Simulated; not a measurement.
# A convergence test on CsSn2Br5 (I4/mcm): k mesh of the density

Aim: see how gap, energy and time of CsSn2Br5 (I4/mcm) follow the k mesh of the density.

Main program and level: unnamed code; DFT, LDA, plane waves, PAW.

Report form: the programs' logs are mostly left out.

**1. Starting point**

It takes space group I4/mcm (No. 140, tetragonal). The conventional cell has a = 8.483 Å, b = 8.483 Å, c = 15.280 Å, α = 90.00°, β = 90.00°, γ = 90.00°. Cs has 10 Br at 3.69 to 3.82 Å nearest. Nearest to Sn lie 4 Br at 2.74 to 3.11 Å. Br has 4 Sn at 3.11 Å and 2 Cs at 3.82 Å nearest. Nearest to Br lie 3 Sn at 2.74 to 3.50 Å and 2 Cs at 3.69 Å. Farther neighbours and most contacts between anions are not listed.

The cell and positions come from the Crystallography Open Database and are kept as given unless a step says otherwise. Spin-orbit coupling is left out unless a step names it. The default PAW set here is soft_2. Its files were made with PBE.

**2. k mesh of the density: 2×2×2**

input.yaml

```yaml
crystal:
  lattice:
    - [-4.2415, 4.2415, 7.64]
    - [4.2415, -4.2415, 7.64]
    - [4.2415, 4.2415, -7.64]
  atoms:
    - { symbol: Cs, position: [0.75, 0.75, 0.0] }
    - { symbol: Cs, position: [0.25, 0.25, 0.0] }
    - { symbol: Sn, position: [0.8191, 0.3191, 0.1382] }
    - { symbol: Sn, position: [0.3191, 0.1809, 0.5] }
    - { symbol: Sn, position: [0.1809, 0.6809, 0.8618] }
    - { symbol: Sn, position: [0.6809, 0.8191, 0.5] }
    - { symbol: Br, position: [0.5, 0.5, 0.0] }
    - { symbol: Br, position: [0.0, 0.0, 0.0] }
    - { symbol: Br, position: [0.7886, 0.2886, 0.8204] }
    - { symbol: Br, position: [0.2886, 0.4682, 0.5] }
    - { symbol: Br, position: [0.4682, 0.9682, 0.1796] }
    - { symbol: Br, position: [0.9682, 0.7886, 0.5] }
    - { symbol: Br, position: [0.7114, 0.5318, 0.5] }
    - { symbol: Br, position: [0.2114, 0.7114, 0.1796] }
    - { symbol: Br, position: [0.0318, 0.2114, 0.5] }
    - { symbol: Br, position: [0.5318, 0.0318, 0.8204] }
kpoints:
  mp_grid: { grid: [2, 2, 2] }
  band_path:
    path:
      - [0.0, 0.0, 0.0]
      - [0.0, 0.0, 0.5]
      - [0.25, 0.25, 0.25]
      - [0.0, 0.5, 0.0]
      - [0.5, 0.5, -0.5]
      - [0.32705348, 0.67294652, -0.32705348]
      - [-0.32705348, 0.32705348, 0.32705348]
      - [-0.15410695, 0.15410695, 0.5]
      - [0.5, 0.5, -0.22328556]
      - [0.5, 0.5, -0.465410695]
    npoints: 1
hamiltonian:
  xc: lda
scf:
  occupations: { method: fixed }
  n_extra_bands: 9
output:
  eigenvalues: true
```

Run with:

```
$ dft run input.yaml --threads 3 --pin off --max-ram 92160MiB --backend cuda --events-out ev --progress --plain --runs-dir out --devices 1 --max-vram 13GiB
```

It took 4.3 s on 1 × NVIDIA H100 80GB HBM3 (shared by 6 runs) with 3 threads of AMD EPYC 7R13 (Zen 3), shared host; peak memory 1.1 GiB; 4.6 s of CPU time.

This step gave:

```yaml
gap: 2.241 eV
valence_top_at: k = (0.500, 0.500, -0.223)
conduction_bottom_at: M
least_direct_gap: 2.470 eV
```

The gap is indirect, with the least direct gap 0.23 eV higher.

**3. k mesh of the density: 4×4×4 (the default)**

input.yaml, the sections that differ from step 2:

```yaml
kpoints:
  mp_grid: { grid: [4, 4, 4] }
  band_path:
    path:
      - [[0.0, 0.0, 0.0], [0.0, 0.0, 0.5], [0.25, 0.25, 0.25], [0.0, 0.5, 0.0], [0.0, 0.0, 0.0], [0.5, 0.5, -0.5], [0.32705348, 0.67294652, -0.32705348]]
      - [[-0.32705348, 0.32705348, 0.32705348], [0.0, 0.0, 0.0]]
      - [[0.0, 0.0, 0.5], [-0.15410695, 0.15410695, 0.5]]
      - [[0.5, 0.5, -0.15410695], [0.5, 0.5, -0.5]]
    npoints: 10
scf:
  occupations: { method: fermi_dirac, width: 0.02 }
  n_extra_bands: 9
output:
  eigenvalues: true
  write_density: true
  write_potential: true
  elf: true
  volumetric_format: npy
# crystal, hamiltonian: as in step 2
```

It took 12 s on 1 × NVIDIA H100 80GB HBM3 (shared by 6 runs) with 3 threads; peak memory 1.3 GiB.

Numbers from this step:

```
gap                  : 2.242 eV
valence top at       : k = (0.500, 0.500, -0.223)
conduction bottom at : M
least direct gap     : 2.471 eV
```

The gap is 2.242 eV, +0.001 eV from the run before at this level.

**4. k mesh of the density: 6×6×6**

input.yaml, the sections that differ from step 3:

```yaml
kpoints:
  mp_grid: { grid: [6, 6, 6] }
  band_path:
    path:
      - [0.0, 0.0, 0.0]
      - [0.0, 0.0, 0.5]
      - [0.25, 0.25, 0.25]
      - [0.0, 0.5, 0.0]
      - [0.5, 0.5, -0.5]
      - [0.32705348, 0.67294652, -0.32705348]
      - [-0.32705348, 0.32705348, 0.32705348]
      - [-0.15410695, 0.15410695, 0.5]
      - [0.5, 0.5, -0.22328556]
      - [0.5, 0.5, -0.465410695]
    npoints: 1
scf:
  occupations: { method: fixed }
  n_extra_bands: 9
output:
  eigenvalues: true
# crystal, hamiltonian: as in step 3
```

It took 9.3 s on 1 × NVIDIA H100 80GB HBM3 (shared by 6 runs) with 3 threads; peak memory 1.1 GiB.

This step gave:

```yaml
gap: 2.242 eV
valence_top_at: k = (0.500, 0.500, -0.223)
conduction_bottom_at: M
least_direct_gap: 2.471 eV
```

The gap is 2.242 eV, as in the run before at this level.

**5. The series**

Differences are against the last row; a negative gap means that bands overlap, and a run with a band path holds that path's time. Times are wall times on 1 × NVIDIA H100 80GB HBM3 (shared by 6 runs) with 3 threads of AMD EPYC 7R13 (Zen 3), shared host, good to a factor of about two.

```csv
k mesh of the density,gap (eV),direct gap (eV),gap error (eV),energy error (meV/atom),irreducible k,time
2×2×2,2.241,2.470,−0.001,+0.5,4,4.3 s
4×4×4,2.242,2.471,+0.000,+0.0,13,12 s
6×6×6,2.242,2.471,+0.000,+0.0,30,9.3 s
```

**6. Results**

```
2×2×2 : 2.241 eV
4×4×4 : 2.242 eV
6×6×6 : 2.242 eV
```

The gap holds to 0.02 eV from 2×2×2 on, the cheapest setting tried. At 2×2×2 the gap is off by −0.001 eV and the energy by +1 meV/atom. The gap is read over the mesh and added points near the edges, so meshes differ mainly through the density and, for a hybrid, the exchange operator.

[Paths, hosts, dates, memory and timing lines, banners, echoed tables and standing remarks are left out of the program output.]

[Logs are printed without paths, hosts, clocks, repeated set-up lines and the standing remarks that a program may print on its own settings, such as how far it seeks lower states.]

[Runs of the session that timed out or met a known fault of the program may be left out.]

[Cells called generated may have been cut or substituted from an entry of the Crystallography Open Database or the Materials Project.]

[Hosts, paths, dates, database ids (printed as entryN), source tags and the programs' standing remarks are cut or masked in the printed files.]
